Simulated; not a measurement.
# InAs (F-43m): energy less the reference against volume, fitted and tested on a withheld row

The database entry behind the starting cell differs from later determinations by our own check (about 0.4 % short), so it need not match the best structure at ambient conditions.

System: InAs (F-43m), 1 As and 1 In in the cell. From the study “InAs (F-43m): zone-centre modes under pressure”.

Method: DFT PBEsol, scalar-relativistic, plane waves, PAW; PAW set soft_1. Settings shared by all rows: cutoff 420 eV, 12×12×12 k-mesh, Gaussian occupations. The PAW files were made for PBE; the program adapts parts of them to the functional of the run, but their partial waves stay those of PBE, an approximation that was not tested in this session. Only the zone centre was solved, so an instability at another wavevector cannot show here. The k mesh is shifted off Γ, so the gap on the mesh misses a band edge that lies there. The shift also lowers the symmetry that the program can use, which splits degenerate modes slightly; labels are left out.

Each row is one cell with its response, relaxed at fixed volume as far as symmetry leaves anything free; energies are extrapolated to zero smearing, and E0 is that at rest; shape and atoms are relaxed in each cell where symmetry leaves them free; all runs use 12×12×12 k points and Gaussian smearing of 0.015 eV.

The table, with one value held back:

```tsv
volume (Å³/atom)	energy less the reference (meV/atom)
25.377	59.84
25.941	36.73
26.504	19.83
27.068	8.46
27.632	2.03
27.914	?
28.196	0.00
28.76	1.89
29.324	7.27
29.888	15.77
```

Q: Fit the rows given and predict the energy less the reference at volume = 27.914 Å³/atom.

**Law.** Energy against volume follows the Birch–Murnaghan form, which is a polynomial in the Eulerian strain: third order, a cubic in t = (V/27.914)^(−2/3) − 1. In symbols, E = c0 + c1 t + c2 t² + c3 t³, with energy less the reference in meV/atom.

**Fit.** Least squares on 9 rows gives c0 = 0.49634, c1 = 149.534, c2 = 11246.1 and c3 = 4146.74.

```tsv
volume (Å³/atom)	t	computed	fit	computed − fit
25.377	0.065584	59.84	59.846	-0.006
25.941	0.050083	36.73	36.715	0.015
26.504	0.035159	19.83	19.836	-0.006
27.068	0.020729	8.46	8.466	-0.006
27.632	0.0067922	2.03	2.032	-0.002
28.196	-0.0066788	0.00	-0.002	0.002
28.76	-0.019708	1.89	1.886	0.004
29.324	-0.032318	7.27	7.270	0.000
29.888	-0.044531	15.77	15.772	-0.002
```

The slope vanishes at t = -0.006673, so the minimum lies at V = 27.914 × (1 + t)^(−3/2) = 28.2 Å³/atom. There B = V d²E/dV² = (4/9)(1 + t)² (d²E/dt²) / V = 55.6 GPa.

**Prediction.** At volume = 27.914 Å³/atom, t = 0, so the law predicts 0.496 meV/atom. The computed value is 0.50 meV/atom, within one unit of its last digit of the prediction. The row lies between fitted rows, so this is an interpolation. The miss is of the size of the rounding of the printed values.

Wall times in the study that this comes from, which may hold more runs than are used here (PBEsol, InAs, 2 atoms, k-mesh 12×12×12, cutoff 420 eV), all on 4 threads of Intel Xeon 6975P-C (Granite Rapids), shared host:

| run | runs | wall time |
| --- | --- | --- |
| cell relaxation | 11 | 5.7 to 9.3 s each |
| DFPT phonons | 10 | 20 to 29 s each |

[Logs are printed without paths, hosts, clocks, repeated set-up lines and the standing remarks that a program may print on its own settings, such as how far it seeks lower states.]

[Hosts, paths, dates, database ids (printed as entryN), source tags and the programs' standing remarks are cut or masked in the printed files.]
